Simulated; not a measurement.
# CdWO4 (P2/c): the dielectric response by several routes

Wanted: ε∞ of CdWO4 (P2/c) from perturbation theory, a sum over states and the RPA step of G0W0, with cost.

Main program and level: unnamed code; linear response on LDA, plane waves, PAW.

**Experimental background.**

- ε∞ 4.46 ± 0.01: xx component, along a; generalized infrared ellipsometry; 300 K; bulk crystal (polished single crystals, (001) and (010) cuts) (“Anisotropy, phonon modes, and lattice anharmonicity from dielectric function tensor analysis of monoclinic cadmium tungstate”, 2017, arxiv:1701.00813).

### Step 1. The starting structure

The structure is monoclinic, space group P2/c (No. 13). Conventional cell: a = 5.040 Å, b = 5.870 Å, c = 5.084 Å, α = 90.00°, β = 91.48°, γ = 90.00°. Nearest to Cd lie 6 O at 2.20 to 2.43 Å. W has 6 O at 1.78 to 2.15 Å nearest. O has 2 W at 1.92 to 2.15 Å and 1 Cd at 2.20 Å nearest. Nearest to O lie 1 W at 1.78 Å and 2 Cd at 2.28 to 2.43 Å. Farther neighbours and most contacts between anions are not listed.

The cell and positions come from the Crystallography Open Database and are kept as given unless a step says otherwise. Spin-orbit coupling is left out unless a step names it. The default PAW set here is soft_2. Its files were made with PBE.

### Step 2. Response to a homogeneous field

ε∞ sets how strongly the crystal screens. Perturbation theory gives it with local fields and without a sum over empty bands.

This step: dielectric response by perturbation theory, LDA, plane waves, PAW.

Contents of input.yaml:

```yaml
crystal:
  lattice:
    - [5.04, 0.0, 0.0]
    - [0.0, 5.8701, 0.0]
    - [-0.1309573182, 0.0, 5.0824131071]
  atoms:
    - { symbol: Cd, position: [0.5, 0.69729, 0.25] }
    - { symbol: Cd, position: [0.5, 0.30271, 0.75] }
    - { symbol: W, position: [0.0, 0.17855, 0.25] }
    - { symbol: W, position: [0.0, 0.82145, 0.75] }
    - { symbol: O, position: [0.2018, 0.0955, 0.9504] }
    - { symbol: O, position: [0.7982, 0.0955, 0.5496] }
    - { symbol: O, position: [0.7982, 0.9045, 0.0496] }
    - { symbol: O, position: [0.2018, 0.9045, 0.4504] }
    - { symbol: O, position: [0.242, 0.3703, 0.3839] }
    - { symbol: O, position: [0.758, 0.3703, 0.1161] }
    - { symbol: O, position: [0.758, 0.6297, 0.6161] }
    - { symbol: O, position: [0.242, 0.6297, 0.8839] }
kpoints:
  mp_grid: { grid: [4, 4, 4] }
hamiltonian:
  xc: lda
scf:
  occupations: { method: fixed }
dielectric: {}
```

On the command line:

```console
$ dft run input.yaml --threads 24 --pin off --max-ram 82944MiB --backend cuda --events-out ev --progress --plain --runs-dir out --devices 1 --max-vram 78GiB
```

Numbers of over 12 decimals in the logs are rounded to 6 here.

The program printed:

```text
GPUs: using 1 of 1 available (devices: 1).
Engine: dft, aarch64-unknown-linux-gnu
Pseudopotentials: kind: paw
Pseudopotential: Cd, paw, valence charge 20, recommended cutoff 420 eV (normal), Cd.paw
Pseudopotential: W, paw, valence charge 14, recommended cutoff 420 eV (normal), W.paw
Pseudopotential: O, paw, valence charge 6, recommended cutoff 420 eV (normal), O.paw
Functional definition: SPW92
  exchange = slater_x
  correlation = pw_c
concurrent solve slots: 18 of 24 are kept, ahead of what memory takes: no pass of the eigensolver takes more rounds on 18
[...]
Crystal: 12 atoms, lattice volume = 150.365 Å³
Basis set: ecut = 420 eV, 2943 PW (Γ), exchange–correlation on 72×80×72 points (8 copies of the dense FFT grid, shifted against one another)
Bands: 70, of which v1, the nominal top of the filled ones, is band 58 counted from 1 (57 counted from 0)
Symmetry: 4 space group operations
k-points: 36 of 64 (irreducible under 1 space group operation, time reversal used)
Non-local potential: Cd, projectors of the file, l = 0: 3, l = 1: 2, l = 2: 2, l = 3: 1
Non-local potential: W, projectors of the file, l = 0: 3, l = 1: 2, l = 2: 2, l = 3: 1
Non-local potential: O, projectors of the file, l = 0: 2, l = 1: 2, l = 2: 1
PAW form: soft (Blöchl's): semilocal exchange-correlation on the pseudo side does not see the compensation charge
PAW frozen core: Cd, regenerated for the run's functional, and the local potential with it (the file was generated under x = pbe(κ = 0.804, μ = 0.219515), c = pbe(β = 0.066725))
PAW frozen core: W, regenerated for the run's functional, and the local potential with it (the file was generated under x = pbe(κ = 0.804, μ = 0.219515), c = pbe(β = 0.066725))
PAW frozen core: O, regenerated for the run's functional, and the local potential with it (the file was generated under x = pbe(κ = 0.804, μ = 0.219515), c = pbe(β = 0.066725))
PAW one-centre angular grid: Cd, 590 points (default); XC on 64 Gauss nodes
PAW one-centre angular grid: W, 590 points (default); XC on 64 Gauss nodes
PAW one-centre angular grid: O, 110 points (default); XC on 64 Gauss nodes
Initial density: superposition of atomic densities (neutral atoms: chi_scale 0, normalization atom), corrected by the library's trained network
Initial wavefunctions: pseudopotential atomic-orbital guess
[...]
Functional: x = slater, c = lda
SCF iter   1: F=—  HF=-40940.154760 eV  |F-HF|=—  |Δ(HF+E_count)|=         —  Δρ=2.13e-2  dr2=6.40e-1  ethr=1.77e-3  ⟨swp⟩=4.8  Hψ=8765  notcnv=0  defer=347
preconditioner: auto → Resta (q_TF=auto, 2.613 Å⁻¹)  ε∞=6.7  [insulator: Δε(μ)=2.731 eV  Ē_g=11.633 eV  n_scr=40 (ndim 8)  ℏωp=27.8 eV  f_vac=0.057  ε∞_Penn≈6.7]
SCF iter   2: F=—  HF=-40940.023228 eV  |F-HF|=—  |Δ(HF+E_count)|=   1.32e-1  Δρ=7.18e-3  dr2=7.39e-2  ethr=5.51e-4  ⟨swp⟩=2.0  Hψ=3839  notcnv=0  defer=324
[...]
SCF iter  11: F=-40940.008627 eV  HF=-40940.008627 eV  |F-HF|=7.28e-11  |Δ(HF+E_count)|=  7.28e-12  Δρ=2.35e-7  dr2=7.46e-11  ethr=1.00e-12  ⟨swp⟩=10.2  Hψ=7752  notcnv=0
SCF 1 converged in 11 iterations: F = -40940.008627 eV  dr2 = 7.46e-11
  greatest PAW one-centre occupation: 1.000 electrons in one spin orbital (limit 2), on the Cd atom at site 1 (counted from 0), in its partial waves of l = 0
the response reads at least the filled bands of the reference SCF and the lowest empty band at each k-point, and that SCF's band table does not vouch for those bands. The notice of the band table in this run's record says why
[...]
NSCF: frozen V_eff on 1 k-points
[...]
NSCF: frozen V_eff on 1 k-points
[...]
DFPT response loops at Γ: preconditioner auto → Resta (q_TF=auto, 2.613 Å⁻¹)  ε∞=4.5 (no band partly filled); β = 1.00, the filter's whole step (`scf.mixing.beta` (0.50) is not read by the response loops at its default; to damp them type it under 1.00, their step now; it binds the ground state too); Broyden in place of MSR1
── the response to a field inside a basis, on 4×4×4 k-points: an SCF that follows is theirs, and a resumed run solves both again ──
[...]
Bands: 59, of which v1, the nominal top of the filled ones, is band 58 counted from 1 (57 counted from 0)
k-points: 16 of 64
[...]
Eigensolver: Dense (16 Hₖ)
SCF iter   1: F=—  HF=-40939.832819 eV  |F-HF|=—  |Δ(HF+E_count)|=         —  Δρ=9.13e-4  dr2=3.58e-4  ethr=1.00e-1
preconditioner: auto → Resta (q_TF=auto, 2.613 Å⁻¹)  ε∞=9.9  [insulator: Δε(μ)=3.042 eV  Ē_g=9.305 eV  n_scr=40 (ndim 8)  ℏωp=27.8 eV  f_vac=0.052  ε∞_Penn≈9.9]
SCF iter   2: F=—  HF=-40939.832692 eV  |F-HF|=—  |Δ(HF+E_count)|=   1.27e-4  Δρ=3.69e-4  dr2=6.86e-5  ethr=3.09e-7
SCF iter   3: F=—  HF=-40939.832691 eV  |F-HF|=—  |Δ(HF+E_count)|=   5.39e-7  Δρ=1.56e-4  dr2=1.70e-5  ethr=5.91e-8
SCF iter   4: F=—  HF=-40939.832690 eV  |F-HF|=—  |Δ(HF+E_count)|=   1.39e-6  Δρ=5.96e-5  dr2=5.03e-6  ethr=1.47e-8
SCF iter   5: F=—  HF=-40939.832689 eV  |F-HF|=—  |Δ(HF+E_count)|=   1.01e-6  Δρ=1.59e-5  dr2=4.32e-7  ethr=4.34e-9
SCF iter   6: F=—  HF=-40939.832689 eV  |F-HF|=—  |Δ(HF+E_count)|=   3.46e-8  Δρ=1.41e-5  dr2=2.66e-7  ethr=3.73e-10
SCF iter   7: F=-40939.832689 eV  HF=-40939.832689 eV  |F-HF|=6.84e-10  |Δ(HF+E_count)|=   4.24e-8  Δρ=2.27e-6  dr2=1.00e-8  ethr=2.29e-10
SCF 1 converged in 7 iterations: F = -40939.832689 eV  dr2 = 1.00e-8
[...]
DFPT response loops at Γ: preconditioner auto → Resta (q_TF=auto, 2.613 Å⁻¹)  ε∞=4.4 (no band partly filled); β = 1.00, the filter's whole step (`scf.mixing.beta` (0.50) is not read by the response loops at its default; to damp them type it under 1.00, their step now; it binds the ground state too); Broyden in place of MSR1
SCF converged after 11 iterations
Free energy (F): -40940.008627 eV
Harris-Foulkes:  -40940.008627 eV  (|F-HF|=7.28e-11)
Internal energy: -40940.008627 eV  (E = F + TS)
E sigma→0 (E₀):  -40940.008627 eV
Fermi energy:    8.723589 eV
--- Per-component energies (eV) ---
  E_band       = -1375.423856
  E_kinetic    = 3291.751065
  E_local      = -11333.047191  (includes V_loc(G=0)·N_el)
  E_nonlocal   = 494.487528
  E_hartree    = 4733.616311
  E_xc         = -1452.118146
  E_vxc        = -1654.584528  (∫ρ·V_xc dr)
  E_paw        = -25693.170118  (= ΣΔE_a)
  E_vpaw       = -1641.283610  (= ΣTr[D̂ρ^β])
  E_aug_tail   = 0.019780  (compensation charges beyond the density's cutoff)
  E_ewald      = -10984.422672
  E_core_change = 2.874815  (= ΣΔE_core)
  E_smearing   = -0.000000  (= −TS)
  E_closure    = 0.000000  (closes the sum)
  Σ components = -40940.008627   (vs F -40940.008627, Δ=0.00e0)
--- Band table (eV; the first three rows and the last of 36) ---
  k-point 0: bands = [... 54 lower, 8.0801, 8.1974, 8.4067, 8.4594, 12.0845, 12.5327, 12.5437, 12.6940, ... 1 higher]
  k-point 1: bands = [... 54 lower, 8.0345, 8.2602, 8.4431, 8.6719, 12.1042, 12.2077, 12.5020, 12.5033, ... 1 higher]
  k-point 2: bands = [... 54 lower, 8.1625, 8.1625, 8.5980, 8.5980, 12.1223, 12.1223, 12.6005, 12.6005, ... 1 higher]
  k-point 35: bands = [... 54 lower, 7.8819, 7.8819, 8.2753, 8.2753, 12.4184, 12.4184, 12.6572, 12.6572, ... 1 higher]
--- Dielectric response (ions clamped): 3 representative field directions + reference, inside a basis on a mesh of 64 k-points (Σ response iterations 21) ---
  ε∞ (high-frequency dielectric tensor):
        5.155125    -0.000000     0.054683
       -0.000000     4.770034    -0.000000
        0.054683    -0.000000     5.348853
  Born effective charges Z* (e; rows j = field, columns β = displacement):
    site 0:
         3.45202   -0.00000    0.06213
         0.00000    2.65530   -0.00000
        -0.02309   -0.00000    2.65642
    site 1:
         3.45202   -0.00000    0.06213
         0.00000    2.65530   -0.00000
        -0.02309   -0.00000    2.65642
    site 2:
         5.27893   -0.00000    0.00804
        -0.00000    5.62219   -0.00000
         0.28653   -0.00000    7.03543
    site 3:
         5.27893   -0.00000    0.00804
        -0.00000    5.62219   -0.00000
         0.28653   -0.00000    7.03543
    site 4:
        -1.98701   -0.30697    0.75688
        -0.29342   -1.86558   -0.75635
         0.89684   -0.99314   -3.14007
    site 5:
        -1.98701    0.30697    0.75688
         0.29342   -1.86558    0.75635
         0.89684    0.99314   -3.14007
    site 6:
        -1.98701   -0.30697    0.75688
        -0.29342   -1.86558   -0.75635
         0.89684   -0.99314   -3.14007
    site 7:
        -1.98701    0.30697    0.75688
         0.29342   -1.86558    0.75635
         0.89684    0.99314   -3.14007
    site 8:
        -2.37847   -1.19816   -0.79196
        -1.39516   -2.27317   -0.59384
        -1.02856   -0.55934   -1.70586
    site 9:
        -2.37847    1.19816   -0.79196
         1.39516   -2.27317    0.59384
        -1.02856    0.55934   -1.70586
    site 10:
        -2.37847   -1.19816   -0.79196
        -1.39516   -2.27317   -0.59384
        -1.02856   -0.55934   -1.70586
    site 11:
        -2.37847    1.19816   -0.79196
         1.39516   -2.27317    0.59384
        -1.02856    0.55934   -1.70586
  Z* charge neutrality: 1.043e-2 e pre-enforcement
  solved inside a basis spanned on kpoints, on 4×4×4 k-points, its susceptibility summed on 6×6×6: ε∞ is read to err by 2.1e-2, Z* by 5.0e-2 e (field_mesh: kpoints solves on kpoints); Z* is corrected for what the basis lacks
```

Run time: 8.8 s. Hardware: 1 × NVIDIA GB200 (shared by 2 runs) with 24 threads of Arm Neoverse V2, shared host; peak memory 2.8 GiB; 69 s of CPU time.

Reading the cycles: dr2 is the Hartree energy of the density residual (eV), the measure of convergence; HF is the Harris–Foulkes estimate of the energy, which meets the free energy F at convergence.

Numbers from this step:

```
stated error of ε∞ : 0.021
```

One over ε∞ averages 0.20, somewhat under the quarter of exact exchange in PBE0.

High-frequency dielectric tensor:

```
5.16 0.00 0.05
0.00 4.77 0.00
0.05 0.00 5.35
```

Born effective charge (e), principal values of the symmetric part by kind of site:

| atom | atoms with these values | low | middle | high | mean |
| --- | --- | --- | --- | --- | --- |
| Cd1 | 2 | 2.66 | 2.66 | 3.45 | 2.92 |
| W3 | 2 | 5.27 | 5.62 | 7.05 | 5.98 |
| O5 | 4 | -3.80 | -2.23 | -0.96 | -2.33 |
| O9 | 4 | -4.09 | -1.36 | -0.91 | -2.12 |

In full for Cd1:

```
 3.45  0.00  0.06
 0.00  2.66  0.00
-0.02  0.00  2.66
```

### Step 3. Independent-particle spectrum

The independent-particle spectrum shows where the oscillator strength lies, before excitons and local fields.

This step: independent-particle optics on LDA, plane waves, PAW.

Edit input.yaml of step 2 so:

```diff
@@ -19,3 +19,3 @@
 kpoints:
-  mp_grid: { grid: [4, 4, 4] }
+  mp_grid: { grid: [6, 4, 6] }
 hamiltonian:
@@ -24,2 +24,4 @@
   occupations: { method: fixed }
-dielectric: {}
+  n_extra_bands: 103
+output:
+  optics: { e_range: [0, 25], de: 0.1, sigma: 0.2 }
```

The program printed:

```text
[...]
GPUs: using 1 of 1 available (devices: 1).
[...]
Crystal: 12 atoms, lattice volume = 150.365 Å³
Basis set: ecut = 420 eV, 2943 PW (Γ)
Bands: 161, of which v1, the nominal top of the filled ones, is band 58 counted from 1 (57 counted from 0)
Symmetry: 4 space group operations
[...]
k-points: 60 of 144
[...]
SCF iter   1: F=—  HF=-40940.152628 eV  |F-HF|=—  |Δ(HF+E_count)|=         —  Δρ=2.14e-2  dr2=6.41e-1  ethr=1.77e-3  ⟨swp⟩=4.0  Hψ=32034  notcnv=0  defer=5808
[...]
SCF iter   6: F=—  HF=-40940.006452 eV  |F-HF|=—  |Δ(HF+E_count)|=   2.02e-3  Δρ=9.76e-5  dr2=6.67e-6  ethr=2.28e-7  ⟨swp⟩=2.4  Hψ=6252  notcnv=0  defer=5760
[...]
SCF iter   9: F=—  HF=-40940.008109 eV  |F-HF|=—  |Δ(HF+E_count)|=  3.64e-11  Δρ=1.17e-6  dr2=1.24e-9  ethr=1.51e-11  ⟨swp⟩=2.5  Hψ=7060  notcnv=0  defer=5760
[...]
SCF iter  11: F=-40940.008109 eV  HF=-40940.008109 eV  |F-HF|=1.46e-11  |Δ(HF+E_count)|=  7.28e-12  Δρ=3.01e-8  dr2=1.30e-12  ethr=1.00e-12  ⟨swp⟩=12.0  Hψ=68141  notcnv=0
SCF 1 converged in 11 iterations: F = -40940.008109 eV  dr2 = 1.30e-12
[...]
SCF converged after 11 iterations
[...]
k-point 1: bands = [... 54 lower, 7.9546, 8.2478, 8.4105, 8.6089, 12.1587, 12.2223, 12.4973, 12.5299, ... 1 higher]
  k-point 2: bands = [... 54 lower, 8.0350, 8.2711, 8.5000, 8.6775, 12.0655, 12.2035, 12.4885, 12.5849, ... 1 higher]
  k-point 59: bands = [... 54 lower, 7.8818, 7.8818, 8.2752, 8.2752, 12.4184, 12.4184, 12.6571, 12.6571, ... 1 higher]
```

It took 9.9 s on 1 × NVIDIA GB200 (shared by 2 runs) with 24 threads; peak memory 4.7 GiB; 77 s of CPU time.

Numbers from this step:

```yaml
eps_infinity_without_local_fields_xx_yy_zz: 6.344, 5.492, 5.802
electrons_in_the_f_sum_xx_yy_zz: 77.27, 77.25, 76.96
bands_in_the_explicit_sum_the_static_value_is_completed_to_all_bands: 161
```

The sum gives ε∞ = 6.34, 5.49 and 5.80 without local fields.

Independent particles, no local fields, Gaussian width 0.2 eV. ε₂ against photon energy; read off at these points:

| photon energy (eV) | xx | yy | zz |
| --- | --- | --- | --- |
| 2.50 | 5.8e-5 | 1.4e-5 | 5.9e-5 |
| 3.00 | 0.225 | 0.0496 | 0.114 |
| 3.50 | 2.35 | 1.19 | 1.64 |
| 4.00 | 7.46 | 4.81 | 4.72 |
| 4.40 | 11.3 | 7.90 | 6.46 |
| 4.50 | 12.5 | 7.71 | 6.80 |
| 4.60 | 13.2 | 7.29 | 7.18 |
| 5.00 | 9.32 | 5.22 | 8.98 |
| 5.20 | 7.33 | 5.31 | 9.53 |
| 5.50 | 6.07 | 5.35 | 7.68 |
| 6.00 | 4.59 | 4.76 | 4.44 |
| 6.50 | 4.18 | 4.07 | 3.93 |
| 7.00 | 3.46 | 3.53 | 3.27 |
| 7.50 | 3.60 | 3.60 | 4.00 |
| 8.00 | 3.66 | 3.78 | 4.33 |
| 8.50 | 3.19 | 3.51 | 4.23 |
| 9.00 | 3.82 | 3.60 | 4.78 |
| 9.50 | 3.22 | 4.28 | 3.67 |
| 10.00 | 3.72 | 4.63 | 3.27 |
| 10.50 | 3.89 | 3.77 | 3.12 |
| 11.00 | 3.48 | 2.69 | 2.53 |
| 11.50 | 2.58 | 2.29 | 2.07 |
| 12.00 | 2.33 | 2.56 | 2.04 |
| 12.50 | 1.96 | 2.37 | 2.06 |
| 13.00 | 1.68 | 1.93 | 2.06 |
| 13.50 | 1.74 | 1.90 | 1.94 |
| 14.00 | 1.78 | 1.86 | 1.81 |
| 14.50 | 1.78 | 1.96 | 1.83 |
| 15.00 | 1.91 | 2.04 | 2.07 |
| 15.50 | 1.84 | 1.92 | 1.84 |
| 16.00 | 1.73 | 1.88 | 1.86 |
| 16.50 | 1.55 | 1.63 | 1.76 |
| 17.00 | 1.52 | 1.50 | 1.69 |
| 17.50 | 1.50 | 1.49 | 1.68 |
| 18.00 | 1.34 | 1.43 | 1.64 |
| 18.50 | 1.11 | 1.28 | 1.45 |
| 19.00 | 1.07 | 1.23 | 1.27 |
| 19.50 | 1.13 | 1.22 | 1.37 |
| 20.00 | 1.29 | 1.47 | 1.44 |
| 20.50 | 1.37 | 1.30 | 1.29 |
| 21.00 | 1.11 | 0.973 | 1.07 |
| 21.50 | 0.977 | 0.954 | 0.980 |
| 22.00 | 0.958 | 0.916 | 0.918 |
| 22.50 | 0.996 | 0.907 | 0.875 |
| 23.00 | 0.996 | 0.899 | 0.826 |
| 23.50 | 0.899 | 0.832 | 0.785 |
| 24.00 | 0.765 | 0.814 | 0.755 |
| 24.50 | 0.743 | 0.775 | 0.719 |
| 25.00 | 0.685 | 0.772 | 0.697 |

[end of part 1 of 2]

[Paths, hosts, dates, memory and timing lines, banners, echoed tables and standing remarks are left out of the program output.]

[Logs are printed without paths, hosts, clocks, repeated set-up lines and the standing remarks that a program may print on its own settings, such as how far it seeks lower states.]

[Runs of the session that timed out or met a known fault of the program may be left out.]

[Cells called generated may have been cut or substituted from an entry of the Crystallography Open Database or the Materials Project.]

[Hosts, paths, dates, database ids (printed as entryN), source tags and the programs' standing remarks are cut or masked in the printed files.]
